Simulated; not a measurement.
# Vibrations at H_i in LiBr (Fm-3m)

Which modes are local to H_i in LiBr (Fm-3m), and how do they shift with mass?

Main program and level: unnamed code; plane-wave PAW DFT, PBE; finite-displacement force constants among the atoms nearest to a defect, the others at rest.

### 1. The starting structure

The cell holds 91 atoms: 45 Li, 45 Br and 1 H. Its edges and angles: a = 11.686 Å, b = 11.686 Å, c = 19.477 Å, α = 60.0°, β = 60.0°, γ = 60.0°. It derives from LiBr (space group Fm-3m). Nearest the centre at fractional (0.417, 0.583, 0.550): Br46 at 1.22 Å, H91 at 1.36 Å, Li57 at 1.71 Å, Br18 at 2.84 Å, Br48 at 3.08 Å, Br26 at 3.09 Å, Br56 at 3.15 Å, Li77 at 3.18 Å. The cell carries charge +1.

The cell's shortest repeat is 11.7 Å.

### 2. Vibrational modes, charge +1

Displacing only the atoms next to the defect is far cheaper than the whole cell and serves for modes that stay there; each atom costs up to six self-consistent solves.

The 5 atoms nearest to the defect's light atom are displaced in turn, the others stay at rest.

File phon.qp1/input.yaml:

```yaml
crystal:
  lattice:
    - [0.0, 8.26332067, 8.26332067]
    - [8.26332067, 0.0, 8.26332067]
    - [13.77220111, 13.77220111, 0.0]
  atoms:
    - { symbol: Li, position: [0.00069721263, -0.00113871824, 0.00115837273] }
    - { symbol: Br, position: [0.1681138201, 0.16888154764, 0.09777830434] }
[... 4 atom lines left out ...]
    - { symbol: Li, position: [-0.00215132071, 0.004296011, 0.59847832593] }
[... 7 atom lines left out ...]
    - { symbol: Li, position: [-0.00111527106, 0.33511963441, 0.39960471517] }
    - { symbol: Br, position: [0.16768613674, 0.49880281657, 0.49943452356] }
[... 1 atom line left out ...]
    - { symbol: Br, position: [0.18679658678, 0.50210323726, 0.6866642831] }
[... 1 atom line left out ...]
    - { symbol: Br, position: [0.16712970653, 0.50301098985, 0.8969438659] }
[... 5 atom lines left out ...]
    - { symbol: Br, position: [0.16755691362, 0.83651874668, 0.49963241234] }
    - { symbol: Li, position: [-0.00498329788, 0.67524449573, 0.59400153178] }
    - { symbol: Br, position: [0.16322244964, 0.83784421243, 0.70202802539] }
    - { symbol: Li, position: [-0.01328506125, 0.68145778526, 0.80876692547] }
[... 5 atom lines left out ...]
    - { symbol: Li, position: [0.33243973299, 0.00548681262, 0.39693873968] }
    - { symbol: Br, position: [0.5043778653, 0.16463705999, 0.49703661218] }
    - { symbol: Li, position: [0.33384010177, 0.00117741498, 0.59951763127] }
    - { symbol: Br, position: [0.50029288032, 0.16592856555, 0.69926139373] }
[... 5 atom lines left out ...]
    - { symbol: Br, position: [0.50045625751, 0.49952533093, 0.30196363488] }
[... 1 atom line left out ...]
    - { symbol: Br, position: [0.48172709413, 0.50040081801, 0.51181049962] }
    - { symbol: Li, position: [0.33376236205, 0.2983885949, 0.59958446344] }
    - { symbol: Br, position: [0.50018156846, 0.50365623971, 0.69945739419] }
    - { symbol: Li, position: [0.3410995867, 0.32641327649, 0.80475800421] }
[... 4 atom lines left out ...]
    - { symbol: Br, position: [0.50007314416, 0.8318707767, 0.3024811381] }
    - { symbol: Li, position: [0.32657027954, 0.67622090602, 0.39401342633] }
    - { symbol: Br, position: [0.50432042546, 0.83809406884, 0.49719178129] }
    - { symbol: Li, position: [0.33362434823, 0.70413423114, 0.59953269662] }
[... 1 atom line left out ...]
    - { symbol: Li, position: [0.33503713223, 0.66672047937, 0.80197220873] }
[... 6 atom lines left out ...]
    - { symbol: Br, position: [0.82945509566, 0.17065920638, 0.49938903952] }
[... 1 atom line left out ...]
    - { symbol: Br, position: [0.83222751578, 0.16767685341, 0.70061229128] }
[... 5 atom lines left out ...]
    - { symbol: Br, position: [0.82605160575, 0.50110315062, 0.30414727936] }
    - { symbol: Li, position: [0.68070321361, 0.32104569407, 0.39030216811] }
    - { symbol: Br, position: [0.82963567943, 0.50298581852, 0.49930772935] }
    - { symbol: Li, position: [0.67307469743, 0.32698242459, 0.60497746964] }
[... 1 atom line left out ...]
    - { symbol: Li, position: [0.66535878847, 0.33614059057, 0.80014785678] }
[... 3 atom lines left out ...]
    - { symbol: Li, position: [0.66628001412, 0.66727895789, 0.20048737474] }
[... 1 atom line left out ...]
    - { symbol: Li, position: [0.68061457789, 0.68331834207, 0.39022026681] }
[... 1 atom line left out ...]
    - { symbol: Li, position: [0.66988592613, 0.66660871657, 0.60049012746] }
    - { symbol: Br, position: [0.83839760433, 0.83166645763, 0.69960320576] }
[... 2 atom lines left out ...]
    - { symbol: H, position: [0.33439631596, 0.50130151276, 0.59910761267] }
  host:
    repeats: [3, 3, 5]
    atoms:
      - { symbol: Li, position: [0.0, 0.0, 0.0] }
      - { symbol: Br, position: [0.5, 0.5, 0.5] }
total_charge: 1
basis:
  ecutwfc: 420
  xc_grid: 2
hamiltonian:
  xc: pbe
kpoints:
  mp_grid: { grid: [1, 1, 1] }
scf:
  occupations: { method: fermi_dirac, width: 0.01 }
  max_iter: 100
output: {}
checkpoint:
  read: "../qp1.relax_smeared.run"
  write: "../phon.qp1.run"
  compress: false
  write_wavefunctions: false
  write_every: 100000
phonons:
  supercell: [1, 1, 1]
  displaced_sites: [17, 45, 46, 56, 90]
```

Launch:

```bash
$ dft run input.yaml --threads 4 --pin off --max-ram 7536MiB --backend cpu --events-out ev --progress --plain --runs-dir out
```

Numbers of over 12 decimals in the logs are rounded to 6 here.

Log:

```text
[... repeated set-up lines and file paths are left out, and long positions are rounded to six places ...]
Engine: dft, x86_64-unknown-linux-gnu
Pseudopotentials: kind: paw
Pseudopotential: Li, paw, valence charge 3, recommended cutoff 420 eV (normal), Li.paw
Pseudopotential: Br, paw, valence charge 7, recommended cutoff 420 eV (normal), Br.paw
Pseudopotential: H, paw, valence charge 1, recommended cutoff 420 eV (normal), H.paw
Functional definition: PBE
  parameter kappa = 0.804
  parameter beta = 0.066725
  exchange = pbe_x(kappa = kappa, mu = beta*pi^2/3)
  correlation = pbe_c(beta = beta)
Crystal: 91 atoms, lattice volume = 1880.800 Å³
Basis set: ecut = 420 eV, 36763 PW (Γ), exchange–correlation on 160×160×270 points (8 copies of the dense FFT grid, shifted against one another)
Bands: 316, of which v1, the nominal top of the filled ones, is band 225 counted from 1 (224 counted from 0)
Symmetry: 1 space group operations
k-points: 1
Non-local potential: Li, projectors of the file, l = 0: 3, l = 1: 2, l = 2: 1
Non-local potential: Br, projectors of the file, l = 0: 2, l = 1: 2, l = 2: 2
Non-local potential: H, projectors of the file, l = 0: 2, l = 1: 1
PAW form: soft (Blöchl's): semilocal exchange-correlation on the pseudo side does not see the compensation charge
PAW one-centre angular grid: Li, 110 points (default); XC on 64 Gauss nodes
PAW one-centre angular grid: Br, 110 points (default); XC on 64 Gauss nodes
PAW one-centre angular grid: H, 110 points (default); XC on 64 Gauss nodes
Initial density: read from a saved state, or passed on in memory by an earlier SCF of this step, an earlier step, the calling program or the single point that the run made first
Initial wavefunctions: those read from a saved state, or passed on in memory by an earlier step or the calling program
Functional: x = pbe(κ = 0.804, μ = 0.219515), c = pbe(β = 0.066725)
iter 1 solved again at ethr=4.65e-12 eV; its pass at ethr=3.10e-3 eV (dr2=2.09e-8 eV) is discarded
SCF iter   1: F=—  HF=-134610.050364 eV  |F-HF|=—  |Δ(HF+E_count)|=         —  Δρ=1.03e-6  dr2=2.07e-8  ethr=4.65e-12  ⟨swp⟩=3.0  Hψ=881  notcnv=0
preconditioner: auto → Resta (q_TF=auto, 2.150 Å⁻¹)  ε∞=2.9  [insulator: Δε(μ)=4.647 eV  Ē_g=11.673 eV  σ=0.010 eV  W_gap=1.00  n_scr=304 (ndim 8)  ℏωp=16.2 eV  f_vac=0.000  D(μ)=0.00/eV (n_scr^D=0)  ε∞_Penn≈2.9]
SCF iter   2: F=—  HF=-134610.050364 eV  |F-HF|=—  |Δ(HF+E_count)|=   1.16e-8  Δρ=6.07e-7  dr2=6.96e-9  ethr=4.59e-12  ⟨swp⟩=2.0  Hψ=366  notcnv=0
SCF iter   3: F=—  HF=-134610.050364 eV  |F-HF|=—  |Δ(HF+E_count)|=   8.88e-9  Δρ=1.14e-7  dr2=3.70e-10  ethr=1.55e-12  ⟨swp⟩=2.0  Hψ=521  notcnv=0
SCF iter   4: F=-134610.050364 eV  HF=-134610.050364 eV  |F-HF|=0.00e0  |Δ(HF+E_count)|=  3.49e-10  Δρ=1.94e-8  dr2=8.47e-12  ethr=1.00e-12  ⟨swp⟩=5.0  Hψ=951  notcnv=0
SCF 1 converged in 4 iterations: F = -134610.050364 eV  dr2 = 8.47e-12
[...]
SCF 2 converged in 7 iterations: F = -134610.050346 eV  dr2 = 6.75e-13
[...]
SCF 3 converged in 9 iterations: F = -134610.050354 eV  dr2 = 2.45e-12
[...]
SCF 4 converged in 7 iterations: F = -134610.050363 eV  dr2 = 7.44e-13
[...]
SCF 5 converged in 9 iterations: F = -134610.050354 eV  dr2 = 1.10e-12
[...]
SCF 6 converged in 7 iterations: F = -134610.050353 eV  dr2 = 7.07e-13
[...]
SCF 7 converged in 9 iterations: F = -134610.050347 eV  dr2 = 2.23e-12
[...]
SCF 8 converged in 7 iterations: F = -134610.050359 eV  dr2 = 5.61e-13
[...]
SCF 9 converged in 9 iterations: F = -134610.050358 eV  dr2 = 1.34e-12
[...]
SCF 10 converged in 7 iterations: F = -134610.050363 eV  dr2 = 5.79e-13
[...]
SCF 11 converged in 9 iterations: F = -134610.050362 eV  dr2 = 1.23e-12
[...]
SCF 12 converged in 7 iterations: F = -134610.050359 eV  dr2 = 5.74e-13
[...]
SCF 13 converged in 9 iterations: F = -134610.050358 eV  dr2 = 1.19e-12
[...]
SCF 14 converged in 7 iterations: F = -134610.050357 eV  dr2 = 5.49e-13
[...]
SCF 27 converged in 9 iterations: F = -134610.050343 eV  dr2 = 2.27e-12
[...]
SCF 28 converged in 7 iterations: F = -134610.050354 eV  dr2 = 7.78e-13
[...]
SCF 29 converged in 9 iterations: F = -134610.050363 eV  dr2 = 1.17e-12
[...]
SCF 30 converged in 7 iterations: F = -134610.050343 eV  dr2 = 7.01e-13
[...]
SCF 31 converged in 9 iterations: F = -134610.050357 eV  dr2 = 2.17e-12
SCF converged after 4 iterations
Free energy (F): -134610.050364 eV
Harris-Foulkes:  -134610.050364 eV  (|F-HF|=0.00e0)
Internal energy: -134610.050364 eV  (E = F + TS)
E sigma→0 (E₀):  -134610.050364 eV
Fermi energy:    4.369523 eV
--- Per-component energies (eV) ---
  E_band       = -4606.993857
  E_kinetic    = 7015.055040
  E_local      = -14132.585473  (includes V_loc(G=0)·N_el)
  E_nonlocal   = 1669.905786
  E_hartree    = 3632.183054
  E_xc         = -12421.021893
  E_vxc        = -5328.485886  (∫ρ·V_xc dr)
  E_paw        = -102042.846389  (= ΣΔE_a)
  E_vpaw       = -1095.248926  (= ΣTr[D̂ρ^β])
  E_aug_tail   = -0.000584  (compensation charges beyond the density's cutoff)
  E_ewald      = -18330.739905
  E_smearing   = -0.000000  (= −TS)
  E_closure    = 0.000000  (closes the sum)
  E_deformation_potential = 10.538275  (in the stress; not in F)
  Σ components = -134610.050364   (vs F -134610.050364, Δ=0.00e0)
--- Forces (eV/Å), atoms counted from 1 ---
  atom   1  Li    -0.00009803    -0.00000204     0.00014781
  atom   2  Br    -0.00013489     0.00013223    -0.00005988
  [... 15 atoms left out ...]
  atom  18  Br    -0.00159230     0.00166032     0.00127097
  [... 7 atoms left out ...]
  atom  26  Br     0.00032843    -0.00097645     0.00075916
  [... 19 atoms left out ...]
  atom  46  Br     0.00290817    -0.00188609    -0.00297577
  [... 1 atom left out ...]
  atom  48  Br     0.00140425     0.00092348    -0.00037743
  [... 6 atoms left out ...]
  atom  55  Li     0.00062956     0.00105684    -0.00027649
  atom  56  Br     0.00005010    -0.00040089     0.00014037
  atom  57  Li     0.00012903     0.00003942     0.00030580
  [... 19 atoms left out ...]
  atom  77  Li     0.00025973    -0.00068320     0.00011612
  [... 7 atoms left out ...]
  atom  85  Li     0.00032900     0.00045556    -0.00050694
  [... 5 atoms left out ...]
  atom  91  H     -0.00009012     0.00099712    -0.00035463
  max |Σ_I F_I| component: 9.99e-6 eV/Å
--- Band table (eV) ---
  k-point 0: bands = ["-42.4911", "-42.4909", "-42.4216", "-42.4082", [... 308 left out ...] "10.7465", "10.7566", "10.7742", "10.7779"]
--- Phonons: 30 displaced members + reference (amplitude 0.0025 Å, Σ member SCF iterations 240) ---
  symmetry images taken by strict's conditions (phonons.symmetry_images: auto; settled by no image being taken that strict refuses)
  force constants formed among 5 of 91 sites (Br 17, Br 45, Li 46, Li 56, H 90); the other 86 at rest. The modes move the named sites alone.
  the frequencies, the zero-point energy and the sums are of the block with the acoustic sum rule laid on its rows. Row sums over every site: 9.8e-5 eV/Å² at the most
  transpose residual: 2.7e-5 eV/Å²
  largest component of a force at the reference: 3.0e-3 eV/Å on a named site, 1.4e-3 eV/Å on a site at rest
  frequencies among the named sites at Γ of the cell (cm⁻¹): 44.03 69.72 70.30 72.33 75.38 149.64 154.77 200.02 246.90 253.61 261.20 282.23 649.82 776.54 956.46
  unstable modes among the named sites: 0
  frequencies as built, with no sum rule (cm⁻¹): 44.03 69.72 70.29 72.32 75.38 149.63 154.76 200.02 246.90 253.61 261.19 282.23 649.80 776.56 956.44
  zero-point energy: 0.264269 eV/cell   skipped modes (ω ≤ 0): 0
  not written: the harmonic force-constant file, the file of eigenvectors (these modes' are written with the force constants), the density of states and the dispersion, which are of every site
```

It took 3.4 min on 4 threads of Intel Xeon 6975P-C (Granite Rapids), shared host; peak memory 2.2 GiB.

In the SCF lines HF is the Harris–Foulkes energy and dr2 the Hartree energy of the density residual, in eV; the loop may stop once dr2 is under the threshold and the program's other checks hold. Hψ counts applications of the Hamiltonian.

Frequencies (cm⁻¹): 44, 70, 70, 72, 75, 150, 155, 200, 247, 254, 261, 282, 650, 777, 956.

The highest modes, neighbours within 0.3 cm⁻¹ together, with the atoms that hold the largest share of the mass-weighted motion:

| mode (cm⁻¹) | modes | mostly on | share |
| --- | --- | --- | --- |
| 956 | 1 | H91 | 0.97 |
| 777 | 1 | H91 | 0.98 |
| 650 | 1 | H91 | 0.99 |
| 282 | 1 | 2 Li atoms | 1.00 |
| 261 | 1 | 2 Li atoms | 1.00 |
| 254 | 1 | 2 Li atoms | 0.98 |
| 247 | 1 | 2 Li atoms | 0.99 |
| 200 | 1 | 2 Br atoms | 1.00 |
| 155 | 1 | 2 Li atoms | 1.00 |
| 150 | 1 | 2 Li atoms | 1.00 |
| 75 | 1 | 2 Br atoms | 0.99 |
| 72 | 1 | 2 Br atoms | 1.00 |

Displacements in the mode at 956 cm⁻¹, the longest set to 1:

| atom | x | y | z |
| --- | --- | --- | --- |
| H91 | 0.71 | -0.02 | -0.71 |
| Li57 | 0.03 | 0.00 | -0.03 |
| Li47 | 0.03 | 0.00 | -0.03 |

The same force constants with one atom's mass changed (harmonic; one of equivalent atoms and modes; a selection: the three modes with most weight on each atom were tried, and rows pass where the shift fits the atom's share). 0.113 u is the muon, whose zero-point motion makes the harmonic value poor.

| atom | mass (u) | new mass (u) | mode (cm⁻¹) | with the new mass (cm⁻¹) | old over new |
| --- | --- | --- | --- | --- | --- |
| H91 | 1.008 | 0.113 | 956 | 2819 | 0.339 |
| H91 | 1.008 | 0.113 | 776 | 2301 | 0.338 |
| H91 | 1.008 | 0.113 | 650 | 1931 | 0.337 |
| H91 | 1.008 | 2.014 | 956 | 686 | 1.394 |
| H91 | 1.008 | 2.014 | 776 | 554 | 1.402 |
| H91 | 1.008 | 2.014 | 650 | 462 | 1.408 |
| H91 | 1.008 | 3.016 | 956 | 569 | 1.681 |
| H91 | 1.008 | 3.016 | 776 | 457 | 1.699 |
| H91 | 1.008 | 3.016 | 650 | 379 | 1.716 |

### 3. Results

```
atoms displaced      : 5
highest modes        : 956, 777, 650, 282 cm⁻¹
highest mode lies on : H91, share 0.97
```

What this shows: The highest mode among the displaced atoms lies at 956 cm⁻¹, with a share of 0.97 on H91. More than 3 % above the host's highest zone-centre mode (321 cm⁻¹, from a linear-response run of the host's unit cell, which may be at another functional or a lower cutoff, so it is good to some per cent) lie 956 cm⁻¹ (H91), 777 cm⁻¹ (H91), 650 cm⁻¹ (H91). A mode above the host's spectrum can't spread into the crystal, and holding atoms can only lower the highest mode, so that one is local unless the host has higher modes off the zone centre. In the relaxed cell the nearest neighbours of H91 are Br46 at 1.71 Å, Br18 at 1.72 Å and Li57 at 2.37 Å. Deuterium moves the 956 cm⁻¹ mode to 686 cm⁻¹, a ratio of 1.394 against √2 = 1.414 for a hydrogen on a fixed wall. Limits: harmonic modes at zero temperature, the far atoms held, one cell of 91 atoms sampled at the zone centre, and PBE's own bond lengths, which move frequencies by a few per cent.

[Logs are printed without paths, hosts, clocks, repeated set-up lines and the standing remarks that a program may print on its own settings, such as how far it seeks lower states.]

[Hosts, paths, dates, database ids (printed as entryN), source tags and the programs' standing remarks are cut or masked in the printed files.]

[For some hosts the program warned that the k-mesh of the response run may be too coarse for force constants and the static dielectric constant; such warnings are not shown here.]
